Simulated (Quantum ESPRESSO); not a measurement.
## InP: electronic free energy of the static lattice less the lowest against volume, fitted and tested on a withheld row

The database entry behind the starting cell differs from later determinations by our own check (0.1 to 0.3 % short, probably kX units), so it need not match the best structure at ambient conditions.

System: InP, 1 In and 1 P in the cell, space group F-43m. From the study “InP (F-43m): how pressure shifts the optical phonon”.

Method: DFT LDA, scalar-relativistic, plane waves, PseudoDojo norm-conserving pseudopotentials (Quantum ESPRESSO 7.5). Settings shared by all rows: cutoff 77 Ry, 8×8×8 k-mesh, fixed occupations, SCF threshold 1.00e-12 Ry.

Each row is one run; the cell is scaled evenly and the fractional positions agree within 0.0002.

The table, with one value held back (times on 4 MPI ranks of Arm Neoverse V1, shared host):

```
volume (Å³/atom)  electronic free energy of the static lattice less the lowest (meV/atom)  time
          23.197                                                                    22.22  16 s
          23.937                                                                     5.26  17 s
          24.677                                                                     0.00  16 s
          25.417                                                                        ?  17 s
          26.158                                                                    17.62  18 s
```

Choose a law, fit it, and give the withheld electronic free energy of the static lattice less the lowest (volume = 25.417 Å³/atom).

**Law.** Energy against volume follows the Birch–Murnaghan form, which is a polynomial in the Eulerian strain: second order (which fixes B′ at 4), a parabola in t = (V/24.677)^(−2/3) − 1. In symbols, E = c0 + c1 t + c2 t², with electronic free energy of the static lattice less the lowest in meV/atom.

**Fit.** Least squares on 4 rows gives c0 = -0.043834, c1 = 7.7254 and c2 = 12370.

```
volume (Å³/atom)         t  computed     fit  computed − fit
          23.197  0.042094     22.22  22.200           0.020
          23.937  0.020505      5.26   5.316          -0.056
          24.677         0      0.00  -0.044           0.044
          26.158  -0.03811     17.62  17.628          -0.008
```

The slope vanishes at t = -3.12e-4, so the minimum lies at V = 24.677 × (1 + t)^(−3/2) = 24.69 Å³/atom. There B = V d²E/dV² = (4/9)(1 + t)² (d²E/dt²) / V = 71.3 GPa.

**Prediction.** At volume = 25.417 Å³/atom, t = -0.019505, so the law predicts 4.512 meV/atom. The computed value is 4.63 meV/atom, 0.118 above the prediction. The row lies between fitted rows, so this is an interpolation.

[Host names and launcher messages were left out of these logs when they were recorded.]

[Logs are printed without paths, hosts, clocks, repeated set-up lines and the standing remarks that a program may print on its own settings, such as how far it seeks lower states.]

[Hosts, paths, dates, database ids (printed as entryN), source tags and the programs' standing remarks are cut or masked in the printed files.]
